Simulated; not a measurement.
# CrTe2: easy axis and its convergence, part 2 of 2

Wanted: the anisotropy energy of CrTe2 on more than one mesh.

Plane-wave spin-polarised DFT; first run at PBEsol with U = 3.5 eV on Cr d; each input names its own settings.

So far. Step 3 (Anisotropy on a 6×6×2 mesh): The directions spread over 6.17 meV a cell, the easiest of those tried, (0.87, 0.50, 0.00), lying 90° from the conventional c axis. The largest of the run's measures of uncertainty (scatter between sub-meshes where computed, gap between the sums, terms beyond first order) is 1.70 meV.

## 4. Anisotropy on a 10×10×3 mesh

Level of this step: PBEsol with U = 3.5 eV on Cr d; plane-wave spin-polarised DFT, collinear, default PAW files, magnetocrystalline anisotropy from one run's states.

Differences of this size are sensitive to the sampling, so the pass is repeated on another mesh.

input.yaml reads:

```yaml
crystal:
  lattice:
    - [3.8632595901, 0.0, 0.0]
    - [-1.9316297951, 3.3456809465, 0.0]
    - [0.0, 0.0, 12.3991064244]
  atoms:
    - { symbol: Cr, position: [0.0, 0.0, 0.25], spin: 3.4 }
    - { symbol: Cr, position: [0.0, 0.0, 0.75], spin: -3.4 }
    - { symbol: Te, position: [0.33333333, 0.66666667, 0.126062265] }
    - { symbol: Te, position: [0.33333333, 0.66666667, 0.626062265] }
    - { symbol: Te, position: [0.66666667, 0.33333333, 0.373937735] }
    - { symbol: Te, position: [0.66666667, 0.33333333, 0.873937735] }
magnetization:
  spin_polarized: true
kpoints:
  mp_grid: { grid: [10, 10, 3] }
hamiltonian:
  xc: pbesol
  hubbard:
    sites: [{ species: Cr, l: d, u_eff: 3.5, starting_ns: occupation_matrices }]
    projectors: ortho-atomic
scf:
  occupations: { method: fermi_dirac, width: 0.1 }
  lower_state_search: "off"
output:
  eigenstates:
    nscf_kmesh: { grid: [10, 10, 3] }
    top_band: c92
    magnetocrystalline_anisotropy: {}
checkpoint:
  read: ground.run
```

Run with:

```bash
dft run input.yaml --threads 4 --pin off --max-ram 8192MiB --backend cpu --events-out ev --progress --plain --runs-dir out
```

Numbers of over 12 decimals in the logs are rounded to 6 here.

The program printed:

```text
[...]
Crystal: 6 atoms, lattice volume = 160.261 Å³
Basis set: ecut = 420 eV, 3125 PW (Γ)
Bands: 60, of which v1, the nominal top of the filled ones, is band 46 counted from 1 (45 counted from 0)
Symmetry: 12 space group operations
[...]
k-points: 36 of 300
[...]
Starting moments: Σ|m| = 7.73418 μB on 6 of 6 sites
[...]
SCF iter  12: F=-34301.045253 eV  HF=-34301.045253 eV  |F-HF|=3.52e-9  |Δ(HF+E_count)|=   6.50e-9  Δρ=1.21e-6 (↑3.51e-7 ↓1.21e-6)  dr2=3.90e-9  dr2_m=4.31e-10  M=0.000 μB ∫|m|=9.014 μB  ethr=6.72e-11  ⟨swp⟩=1.0  Hψ=10079  notcnv=0
SCF 1 converged in 12 iterations: F = -34301.045253 eV  dr2 = 3.90e-9
[...]
Magnetocrystalline anisotropy: 0 of 36 k-points coupled
Magnetocrystalline anisotropy: 36 of 36 k-points coupled
SCF converged after 12 iterations
[...]
Magnetization: 0.0000 μB (46.0000 up, 46.0000 down)
Absolute magnetization: 9.0244 μB (∫|ρ↑−ρ↓|, with the PAW one-centre terms)
[...]
Per-site moments (μB) at R_I (Å): [(3.398735, 1.117291), (-3.398724, 1.117291), (-0.233495, 1.117291), (0.233495, 1.117291), (-0.233495, 1.117291), (0.233495, 1.117291)]
Free energy (F): -34301.045253 eV
[...]
Internal energy: -34300.950334 eV  (E = F + TS)
E sigma→0 (E₀):  -34300.997794 eV
Entropy (-TS):   -0.094919 eV (-15.820 meV/atom)
Fermi energy:    9.495580 eV
[...]
--- Specified on-site occupations, and those of the state reported ---
  electrons in the specified blocks: 9.9211 specified, 9.9211 found
[...]
--- Band table (eV; the first three rows and the last of 72) ---
  k-point 0 ↑: bands = [... 42 lower, 10.2490, 10.2490, 10.5946, 10.5946, 10.8818, 12.0688, 12.0688, 12.7899, ... 10 higher]
  k-point 1 ↑: bands = [... 42 lower, 10.2721, 10.2893, 10.2893, 10.5454, 10.5454, 12.0898, 12.0898, 12.7855, ... 10 higher]
  k-point 2 ↑: bands = [... 42 lower, 9.6003, 10.0276, 10.0371, 10.3924, 10.7292, 11.5458, 11.9872, 12.7680, ... 10 higher]
  k-point 35 ↓: bands = [... 42 lower, 7.4460, 7.8232, 8.0010, 8.4853, 8.7914, 10.7361, 10.9778, 13.0932, ... 10 higher]
Occupation matrices written to <dir>
```

Elapsed: 63 s, on 4 threads of AMD EPYC 9R14 (Zen 4), shared host; peak memory 1.4 GiB; 4.1 min of CPU time.

Numbers from this step:

| Property | Result |
| --- | --- |
| free energy | -34301.0453 eV |
| symmetry operations | 12 |
| final state | antiferromagnetic |
| electrons in the Hubbard shells | 4.961, 4.961 electrons |
| kernel scale | 1.046 |
| Goldstone residual | 0.01375 |
| uniaxial constants K1, K2 | -3.296, 0.1683 meV |
| K1, K2 by tetrahedra | -1.789, -0.3568 meV |

Force theorem, second variation; meV a cell from the first direction. Anisotropy, by row:

```
     x       y       z  energy (meV)  energy tetrahedra (meV)  beyond first order (meV)  on atom Cr1 (meV)  on atom Cr2 (meV)  on atom Te3 (meV)  on atom Te4 (meV)  on atom Te5 (meV)
     0       0       1             0                        0                    0.0226                  0                  0                  0                  0                  0
     1       0       0        -3.129                    -2.16                   0.02012            0.01274            0.01274             -1.006             -1.006             -1.006
 0.866     0.5       0        -3.127                   -2.131                   0.02012            0.01278            0.01278             -1.005             -1.005             -1.005
0.7071       0  0.7071        -1.606                  -0.9854                   0.01988           0.007057           0.007056            -0.5175            -0.5175            -0.5175
0.6124  0.3535  0.7071        -1.612                  -0.9819                   0.01919           0.007517           0.007517            -0.5218            -0.5218            -0.5218
```

The directions spread over 3.13 meV a cell, the easiest of those tried, (1.00, 0.00, 0.00), lying 90° from the conventional c axis. The largest of the run's measures of uncertainty (scatter between sub-meshes where computed, gap between the sums, terms beyond first order) is 0.997 meV.

## 5. Anisotropy on a 14×14×4 mesh

Differences of this size are sensitive to the sampling, so the pass is repeated on another mesh.

Changes to input.yaml since step 4:

```diff
@@ -26,3 +26,3 @@
   eigenstates:
-    nscf_kmesh: { grid: [10, 10, 3] }
+    nscf_kmesh: { grid: [14, 14, 4] }
     top_band: c92
```

The program printed:

```text
[...]
Crystal: 6 atoms, lattice volume = 160.261 Å³
Basis set: ecut = 420 eV, 3125 PW (Γ)
Bands: 60, of which v1, the nominal top of the filled ones, is band 46 counted from 1 (45 counted from 0)
Symmetry: 12 space group operations
[...]
k-points: 36 of 300
[...]
Starting moments: Σ|m| = 7.73418 μB on 6 of 6 sites
[...]
SCF iter  12: F=-34301.045253 eV  HF=-34301.045253 eV  |F-HF|=3.52e-9  |Δ(HF+E_count)|=   6.50e-9  Δρ=1.21e-6 (↑3.51e-7 ↓1.21e-6)  dr2=3.90e-9  dr2_m=4.31e-10  M=0.000 μB ∫|m|=9.014 μB  ethr=6.72e-11  ⟨swp⟩=1.0  Hψ=10079  notcnv=0
SCF 1 converged in 12 iterations: F = -34301.045253 eV  dr2 = 3.90e-9
[...]
Magnetocrystalline anisotropy: 0 of 88 k-points coupled
Magnetocrystalline anisotropy: 43 of 88 k-points coupled
Magnetocrystalline anisotropy: 86 of 88 k-points coupled
Magnetocrystalline anisotropy: 88 of 88 k-points coupled
SCF converged after 12 iterations
[...]
Magnetization: 0.0000 μB (46.0000 up, 46.0000 down)
Absolute magnetization: 9.0244 μB (∫|ρ↑−ρ↓|, with the PAW one-centre terms)
[...]
Per-site moments (μB) at R_I (Å): [(3.398735, 1.117291), (-3.398724, 1.117291), (-0.233495, 1.117291), (0.233495, 1.117291), (-0.233495, 1.117291), (0.233495, 1.117291)]
Free energy (F): -34301.045253 eV
[...]
Internal energy: -34300.950334 eV  (E = F + TS)
E sigma→0 (E₀):  -34300.997794 eV
Entropy (-TS):   -0.094919 eV (-15.820 meV/atom)
Fermi energy:    9.495580 eV
[...]
--- Specified on-site occupations, and those of the state reported ---
  electrons in the specified blocks: 9.9211 specified, 9.9211 found
[...]
--- Band table (eV; the first three rows and the last of 72) ---
  k-point 0 ↑: bands = [... 42 lower, 10.2490, 10.2490, 10.5946, 10.5946, 10.8818, 12.0688, 12.0688, 12.7899, ... 10 higher]
  k-point 1 ↑: bands = [... 42 lower, 10.2721, 10.2893, 10.2893, 10.5454, 10.5454, 12.0898, 12.0898, 12.7855, ... 10 higher]
  k-point 2 ↑: bands = [... 42 lower, 9.6003, 10.0276, 10.0371, 10.3924, 10.7292, 11.5458, 11.9872, 12.7680, ... 10 higher]
  k-point 35 ↓: bands = [... 42 lower, 7.4460, 7.8232, 8.0010, 8.4853, 8.7914, 10.7361, 10.9778, 13.0932, ... 10 higher]
Occupation matrices written to <dir>
```

It took 90 s on 4 threads; peak memory 2.3 GiB.

Read from the output:

```yaml
free_energy: -34301.0453 eV
symmetry_operations: 12
final_state: antiferromagnetic
electrons_in_the_hubbard_shells: 4.961, 4.961 electrons
kernel_scale: 1.047
goldstone_residual: 0.01363
uniaxial_constants_k1_k2: -3.207, -0.02859 meV
k1_k2_by_tetrahedra: -2.964, -0.2216 meV
```

Force theorem, second variation; meV a cell from the first direction. Anisotropy, by row:

```csv
x,y,z,energy (meV),energy tetrahedra (meV),beyond first order (meV),on atom Cr1 (meV),on atom Cr2 (meV),on atom Te3 (meV),on atom Te4 (meV),on atom Te5 (meV)
0,0,1,0,0,0.02544,0,0,0,0,0
1,0,0,-3.235,-3.17,0.02026,-0.01382,-0.01382,-0.9472,-0.9472,-0.9472
0.866,0.5,0,-3.236,-3.201,0.02027,-0.01382,-0.01382,-0.9475,-0.9476,-0.9475
0.7071,0,0.7071,-1.61,-1.536,0.02132,-0.00636,-0.006361,-0.4731,-0.4731,-0.4731
0.6124,0.3535,0.7071,-1.621,-1.554,0.02036,-0.006123,-0.006124,-0.4793,-0.4793,-0.4793
```

The directions spread over 3.24 meV a cell, the easiest of those tried, (0.87, 0.50, 0.00), lying 90° from the conventional c axis. The largest of the run's measures of uncertainty (scatter between sub-meshes where computed, gap between the sums, terms beyond first order) is 0.0749 meV.

## 6. Convergence

| mesh | range of energies (meV a cell) | easiest, from c (°) | time |
| --- | --- | --- | --- |
| 6×6×2 | 6.17 | 90 | 52 s |
| 10×10×3 | 3.13 | 90 | 63 s |
| 14×14×4 | 3.24 | 90 | 90 s |

## 7. What came out

```json
{
 "easiest direction tried": "(1.00, 0.00, 0.00) or (0.87, 0.50, 0.00)",
 "angle of the lowest from c": "90°",
 "spread of the directions' energies": "3.24 meV a cell"
}
```

In words: On the finest mesh the easiest of the directions tried lies 90° from the c axis, and turning to the hardest one tried costs 3.24 meV a cell of 6 atoms; the run's largest measure of uncertainty is 0.0749 meV. The easiest direction changes between the last two meshes, so it is not settled.

What this leaves open: The anisotropy comes from the force theorem. The anisotropy from dipole–dipole forces, which matters for large moments, is not included. The cell is a computed entry of a database, at its computed volume; whether it is the phase that this substance takes at low temperature was not checked, so the results belong to this structure alone. The program's own search for lower states was off in the run that this rests on. This state has no gap, for one spin at least. Whether the real crystal is a metal was not checked: correlation or a distortion that this level or cell lacks can open a gap in such compounds, and a U can create order in a metal.

[Logs and program files are shortened in this print: banners, set-up blocks, solver, clock and traceback lines can be left out without a mark of their own.]

[Logs are printed without paths, hosts, clocks, repeated set-up lines and the standing remarks that a program may print on its own settings, such as how far it seeks lower states.]

[Hosts, paths, dates, database ids (printed as entryN), source tags and the programs' standing remarks are cut or masked in the printed files.]

[Where a cell is said to come from a database of computed structures, the database is the Materials Project.]
